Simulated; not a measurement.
# V_N in Li9S3N (Pm-3m), charge +3, part 2 of 2

How does the lattice of Li9S3N (Pm-3m) respond to V_N at charge +3, and which states lie at the filling edge? The model is a cell of 104 host atoms with 1 N taken out.

Plane-wave PAW DFT, PBEsol; relaxation and single points of a defect supercell at fixed charge in a uniform background.

So far: The structure; Relaxing the atoms, PBEsol.

## 2. Relaxing the atoms, PBEsol (continued)

Level of this step: plane-wave PAW DFT, PBEsol; relaxation of all atoms of a defect supercell at fixed charge in a uniform background.

Relaxation path:

```
step  energy less that of the first step (eV)  largest force component (eV/Å)
   1                                   0.0000                          0.8981
   2                                  -1.7520                          0.4071
   3                                  -2.5950                          0.2284
   4                                  -2.7848                          0.1695
   5                                  -2.8445                          0.0199
   6                                  -2.8445                          0.0199
```

The atoms that moved most (Å, from the sites as typed, ahead of the random displacement, the mean shift of all atoms taken out):

```
atom      dx      dy      dz  length
 Li3  -0.277  -0.277  -0.274   0.478
Li93   0.273   0.274   0.276   0.476
Li69   0.274  -0.278   0.271   0.475
Li44  -0.275   0.274   0.274   0.475
Li27  -0.274   0.275  -0.273   0.475
Li60   0.273  -0.273  -0.274   0.473
Li87   0.273   0.272  -0.274   0.473
Li19  -0.272  -0.270   0.276   0.472
```

The largest force component ends at 0.0199 eV/Å, within the tolerance of 0.02 eV/Å. The energy fell by 2.84 eV, counted from the randomly displaced start.

The atoms nearest to the centre after the run:

```
atom  distance (Å)
Li60         2.520
Li87         2.520
Li69         2.524
Li19         2.524
Li93         2.524
Li27         2.526
Li44         2.527
 Li3         2.529
```

## 3. Single point

Defect states can disperse in a cell of this size, so the energy is taken again at a 2×2×2 shifted mesh, on the relaxed structure. This run also reports how far each state near the gap is spread.

The sampling is now a 2×2×2 shifted mesh.

File qp3.point/input.yaml:

```yaml
crystal:
  checkpoint: "../qp3.relax_smeared.run"
  host: checkpoint
total_charge: 3
basis:
  ecutwfc: 420
  xc_grid: 2
hamiltonian:
  xc: pbesol
kpoints:
  mp_grid: { grid: [2, 2, 2], shift: [0.5, 0.5, 0.5] }
scf:
  occupations: { method: fermi_dirac, width: 0.01 }
  max_iter: 100
output:
  forces: true
  eigenvalues: true
  charged_corrections:
    epsilon: 4.54
    static_epsilon: 11.18
    defect_position: [0.5, 0.5, 0.5]
  eigenstates: { localisation: true }
  populations: true
  band_densities: [{ bands: [v1, v1] }, { bands: [c1, c1] }]
  write_density: true
  write_potential: true
  volumetric_format: npy
  elf: true
checkpoint:
  read: "../qp3.relax_smeared.run"
  write: "../qp3.point.run"
  compress: false
  write_wavefunctions: false
  write_every: 100000
```

Run with:

```bash
$ dft run input.yaml --threads 4 --pin off --max-ram 7536MiB --backend cpu --events-out ev --progress --plain --runs-dir out
```

Numbers of over 12 decimals in the logs are rounded to 6 here.

Log:

```text
[...]
crystal.checkpoint: the structure is that of <dir>, a `relax` run, at its step 6: its result, under pbesol at a charge of 3 e; 103 atoms read, 0 with a starting moment; crystal.structure_sha256 for this input is
[...]
Crystal: 103 atoms, lattice volume = 1298.402 Å³
Basis set: ecut = 420 eV, 25413 PW (Γ), exchange–correlation on 150×150×150 points (8 copies of the dense FFT grid, shifted against one another)
Bands: 299, of which v1, the nominal top of the filled ones, is band 196 counted from 1 (195 counted from 0)
Symmetry: 1 space group operations
[...]
k-points: 4 of 8 (time reversal used)
[...]
Stability of the state it starts from, as read at its close in the unpolarized treatment: not read negative (Ritz values of 1 − χ₀K, real part plus size of imaginary part, from 1.0 to 1.8, by its mixing steps under no symmetry)
[...]
SCF iter   6: F=-38624.484266 eV  HF=-38624.484266 eV  |F-HF|=2.69e-9  |Δ(HF+E_count)|=   4.96e-9  Δρ=3.54e-7  dr2=4.53e-9  ethr=8.16e-12  ⟨swp⟩=17.8  Hψ=8443  notcnv=0
SCF 1 converged in 6 iterations: F = -38624.484266 eV  dr2 = 4.53e-9
[...]
SCF converged after 6 iterations
Free energy (F): -38624.484266 eV
[...]
Internal energy: -38624.484266 eV  (E = F + TS)
E sigma→0 (E₀):  -38624.484266 eV
Fermi energy:    3.930791 eV
[...]
--- Forces (eV/Å), atoms counted from 1 ---
  atom   1  Li     0.00085141    -0.01082339    -0.00150770
  atom   2  Li    -0.00071254    -0.00470881     0.00660227
  atom   3  Li     0.00048453     0.00815559     0.00031365
  [... 15 atoms left out ...]
  atom  19  Li    -0.00600169    -0.01356040    -0.00747692
  [... 7 atoms left out ...]
  atom  27  Li    -0.00583873    -0.00721449    -0.00858402
  [... 16 atoms left out ...]
  atom  44  Li     0.00309873     0.00783921     0.00253356
  [... 15 atoms left out ...]
  atom  60  Li    -0.00212530    -0.00598962    -0.00840751
  [... 8 atoms left out ...]
  atom  69  Li     0.00656052     0.00885709     0.00740683
  [... 17 atoms left out ...]
  atom  87  Li     0.00495995     0.01402075     0.00360577
  [... 2 atoms left out ...]
  atom  90  S     -0.00817631    -0.00412708     0.00742809
  [... 2 atoms left out ...]
  atom  93  Li     0.00328807    -0.00459108    -0.00280683
  [... 7 atoms left out ...]
  atom 101  S     -0.00875474    -0.00816115    -0.00422662
  [... 2 atoms left out ...]
  max |Σ_I F_I| component: 9.35e-7 eV/Å
--- Charged-cell corrections in eV (Makov–Payne, q = +3.000 e, ε = 4.540 of the electrons, 11.180 with the ions) ---
[...]
E_corr1          = +3.712019  (monopole, q²α_M/2εL)
  F Makov-Payne    = n/a  (the rows are of the electrons' constant alone; dft place-levels tells what screens the charge)
[...]
--- Band table (eV) ---
[...]
[... further k-points left out ...]
--- Löwdin populations: 103 sites ---
  site symbol       q [e]
     0     Li      2.3568
     1     Li      2.3544
     2     Li      2.3617
  [... 15 atoms left out ...]
    18     Li      2.3615
  [... 7 atoms left out ...]
    26     Li      2.3616
  [... 16 atoms left out ...]
    43     Li      2.3615
  [... 15 atoms left out ...]
    59     Li      2.3615
  [... 8 atoms left out ...]
    68     Li      2.3616
  [... 17 atoms left out ...]
    86     Li      2.3616
  [... 2 atoms left out ...]
    89      S      7.0661
  [... 2 atoms left out ...]
    92     Li      2.3617
  [... 7 atoms left out ...]
   100      S      7.0656
  [... 2 atoms left out ...]
  spilling = 0.015326 (of n_electrons = 392.000000)
--- Band densities, each state counted as filled ---
  window                                       electrons  max residual (eV)  cut levels
  bands: [v1, v1]                               2.000000             2.5e-9           1
  bands: [c1, c1]                               2.000000             2.7e-5           0
```

Run time: 80 s. Hardware: 4 threads of Intel Xeon 6975P-C (Granite Rapids), shared host; peak memory 6.2 GiB.

The column dr2 measures how far the density is from self-consistency, as an energy; F and HF (Harris–Foulkes) agree once it is small.

Under PBEsol at a 2×2×2 shifted mesh the largest force component on this structure is 0.02 eV/Å.

From eigenstates.tsv, first k-point; energies on the run's zero. The participation number counts the atoms that a state is spread over, of 103; bands count from 0.

```
spin  band  energy (eV)  occupation  participation  largest share on  share
both   190        3.541        2.00           16.2               N52   0.16
both   191        3.555        2.00           13.4               N65   0.17
both   192        3.556        2.00           13.8               N26   0.20
both   193        3.576        2.00           10.8               N52   0.17
both   194        3.687        2.00           11.1               N91   0.20
both   195        3.687        2.00           11.0               N52   0.21
both   196        4.167        0.00           16.1              Li19   0.09
both   197        6.622        0.00           60.3              Li69   0.05
both   198        6.623        0.00           60.8              Li19   0.05
both   199        6.642        0.00           23.4               Li3   0.12
both   200        6.942        0.00           35.9              Li44   0.08
```

Under PBEsol at the first k-point of a 2×2×2 shifted mesh, the highest filled state is spread over 11 of 103 atoms, and the lowest empty one, 0.48 eV above it, is spread over 16 of 103 atoms.

Löwdin populations of the atoms near the centre, and their excess over far atoms of the same element, which can also hold differences between inequivalent host sites (the log counts sites from 0):

```
atom  distance from the centre (Å)  electrons  excess
Li60                          2.52      2.362   0.008
Li87                          2.52      2.362   0.008
Li69                          2.52      2.362   0.008
Li19                          2.52      2.362   0.008
Li93                          2.52      2.362   0.008
Li27                          2.53      2.362   0.008
Li44                          2.53      2.362   0.008
 Li3                          2.53      2.362   0.008
```

Smooth density of the highest filled band in the ac plane at fractional y = 0.500, through the centre, with atoms of S and N within 0.45 Å of it.

Ten steps, logarithmic in the rise over the least value, from '0' (0.00 Å⁻³) to '9' (0.24 Å⁻³), each cell a mean:
```
3110000000124689853210000000123
1000000000023577642100000000011
0000000000012344432000000000000
0000000111001122211000000000000
0000000122100001100001110000000
0000011012200000000001100000000
0000023200000000000000001100000
1100012210000000000000001000000
2221000000000000000000000000012
4543200000000000000000000001223
7764310000000000000000000013456
9975320000000000000000000124589
8764310000000000000000000124689
5432110000000000000000000013566
3211000000000000000000000001333
1100000000000000000000011100111
0000001100000000000000023210000
0000001000000000000011102210000
0000000011000000000012310000000
0000000011000011110001220000000
0000000000000123332100000000000
1100000000001345654210000000000
2210000000012468875310000000001
4310000000123579975310000000013
```
Columns run along a (10.9 Å), rows up along c (10.9 Å). Atoms in or near the plane, at fractional coordinates: S at (0.25, 0.25), N at (0.00, 0.00), S at (0.25, 0.75), N at (0.00, 0.50), S at (0.75, 0.25), N at (0.50, 0.00), S at (0.75, 0.75).

Smooth density of the lowest empty band in the ac plane at fractional y = 0.500, through the centre, with atoms of S and N within 0.45 Å of it.

Values in Å⁻³, 13 rows by 16 columns, each cell a mean:
```
0.013 0.003 0.001 0.000 0.000 0.000 0.000 0.001 0.002 0.000 0.000 0.000 0.000 0.000 0.002 0.010
0.001 0.001 0.002 0.003 0.001 0.000 0.000 0.000 0.000 0.000 0.000 0.001 0.003 0.002 0.001 0.001
0.000 0.001 0.005 0.012 0.002 0.001 0.000 0.000 0.000 0.000 0.000 0.001 0.010 0.008 0.001 0.000
0.000 0.000 0.002 0.002 0.005 0.002 0.002 0.004 0.005 0.002 0.001 0.006 0.002 0.002 0.001 0.000
0.000 0.000 0.000 0.001 0.001 0.004 0.015 0.025 0.026 0.019 0.006 0.001 0.001 0.000 0.000 0.000
0.000 0.000 0.000 0.000 0.003 0.015 0.037 0.053 0.055 0.043 0.020 0.004 0.000 0.000 0.000 0.001
0.002 0.001 0.000 0.000 0.004 0.018 0.043 0.062 0.065 0.050 0.025 0.007 0.001 0.000 0.001 0.002
0.000 0.000 0.000 0.000 0.002 0.012 0.032 0.047 0.049 0.038 0.017 0.003 0.000 0.000 0.000 0.000
0.000 0.000 0.000 0.001 0.002 0.002 0.010 0.018 0.019 0.013 0.004 0.002 0.001 0.000 0.000 0.000
0.000 0.001 0.003 0.005 0.004 0.002 0.001 0.002 0.003 0.001 0.001 0.005 0.004 0.004 0.001 0.000
0.000 0.001 0.005 0.011 0.003 0.000 0.000 0.000 0.000 0.000 0.000 0.001 0.010 0.007 0.001 0.000
0.002 0.001 0.001 0.002 0.001 0.000 0.000 0.000 0.000 0.000 0.000 0.000 0.002 0.001 0.001 0.002
0.017 0.004 0.001 0.000 0.000 0.000 0.000 0.001 0.002 0.000 0.000 0.000 0.000 0.000 0.002 0.014
```
Columns run along a (10.9 Å), rows up along c (10.9 Å). Atoms in or near the plane, at fractional coordinates: S at (0.25, 0.25), N at (0.00, 0.00), S at (0.25, 0.75), N at (0.00, 0.50), S at (0.75, 0.25), N at (0.50, 0.00), S at (0.75, 0.75).

Valence density in the ac plane at fractional y = 0.500, through the centre, with atoms of S and N within 0.45 Å of it. It is the smooth field of the valence electrons, not physical close to the nuclei.

Ten steps, logarithmic in the rise over the least value, from '_' (0.0 e/Å³) to '@' (3.4 e/Å³), each cell a mean:
```
@@%%**==::..________..::==**%%@@@@##++--::..______..::--++##@@
##**==--::............::--==**##**++==::..............::==++**
==----::::::::----::::::::----====--::::::::------::::::::--==
::....::::==++++++++==--::..::::::....::--==++++++==--::....::
__....::--++########++==::....__......--==**######**==--....__
____..::==**##****##**==::..______..::--++####++####++--::..__
____..::==**########**==::..________..--++####**####++--....__
......::--++****##**++--::..________..::==++**##**++==::......
::::::::::--========--::..__________....::--======----::::::::
++==--::::::::::::::....______________....::::::::::::::--==++
%%##++--::......________________________________......--==**%%
@@@@**==::..______________________________________..::--++%%@@
@@%%**==::..______________________________________..::--++##@@
##**==--::............____________________............::==++**
==----::::::--------::....____________..::::------::::::::----
::::..::--==++++++++==--..__________..::--==++++++==--::::..::
......::==++########++==::..________..--==**######**==--......
____..::==**##****##**==::..________::--++####++####++--::..__
____..::==**########**==::..______....--++####**####++--....__
......::--++****##**++--::............::==++**##**++==::......
::::::::::--========--::::::::::::::::::::--======--::::::::::
++==--::::..::::::::::::::--==++++==--::::::::::::::::::--==++
%%##++--::....____....::--++##%%%%**==--::....__......--==**%%
@@@@**==::..________..::==**@@@@@@%%++--::..______..::--++%%@@
```
Columns run along a (10.9 Å), rows up along c (10.9 Å). Atoms in or near the plane, at fractional coordinates: S at (0.25, 0.25), N at (0.00, 0.00), S at (0.25, 0.75), N at (0.00, 0.50), S at (0.75, 0.25), N at (0.50, 0.00), S at (0.75, 0.75).

From the caveats of place-levels on the PBEsol run of this state at a 2×2×2 shifted mesh, each cut to its opening words:

- charge +3: it parts from the run at its places by a charge that spreads by about 2.2 Å along one vector (1.9 Å or more is wide), by its potential at epsilon 4.54, taken [...]
- charge +3: its displacements don't fall off away from the defect: farther atoms stand 0.046 Å off the host's places

## 4. Outcome

| Quantity | Value |
| --- | --- |
| charge | +3 |
| total moment | none, the run has no spin polarisation |
| energy gained in the first finished relaxation of this state as set up | 2.84 eV, from the randomly displaced start |
| largest displacement from the ideal sites | 0.48 Å |
| atoms nearest to the centre | Li 2.52, Li 2.52, Li 2.52, Li 2.52, Li 2.52, Li 2.53, Li 2.53, Li 2.53 Å |
| highest filled state at the first k-point | spread over 11 of 103 atoms |
| lowest empty state at the first k-point | 0.48 eV above it, spread over 16 of 103 atoms |

What this shows: At charge +3 the cell relaxes by 2.84 eV from its start (a figure that depends in part on that start) in its first finished relaxation; after the last one (PBEsol) atoms stand up to 0.48 Å from the ideal sites; at the first k-point the highest filled state is spread over 11 of 103 atoms and the lowest empty one lies 0.48 eV above it. place-levels (PBEsol) holds charge +3 at 2 μB (lowest) and 0 μB (0.02 eV over the lowest), and puts (+3/+2) at 0.00 eV (with band filling) above the valence top, with a gap of 2.37 eV. The energy fell by 2.844 eV from the randomly displaced start; against the sites as typed, Li3 ends farthest off, by 0.48 Å, once the mean shift is taken out. Fixed occupations did not converge here, and a width of 0.01 eV did. Limits: PBEsol makes the gap too small and tends to spread out bound carriers.

[Logs are printed without paths, hosts, clocks, repeated set-up lines and the standing remarks that a program may print on its own settings, such as how far it seeks lower states.]

[Hosts, paths, dates, database ids (printed as entryN), source tags and the programs' standing remarks are cut or masked in the printed files.]

[A defect's name tells the site on which it was built; relaxed atoms can leave that site.]

[For some hosts the program warned that the k-mesh of the response run may be too coarse for force constants and the static dielectric constant; such warnings are not shown here.]
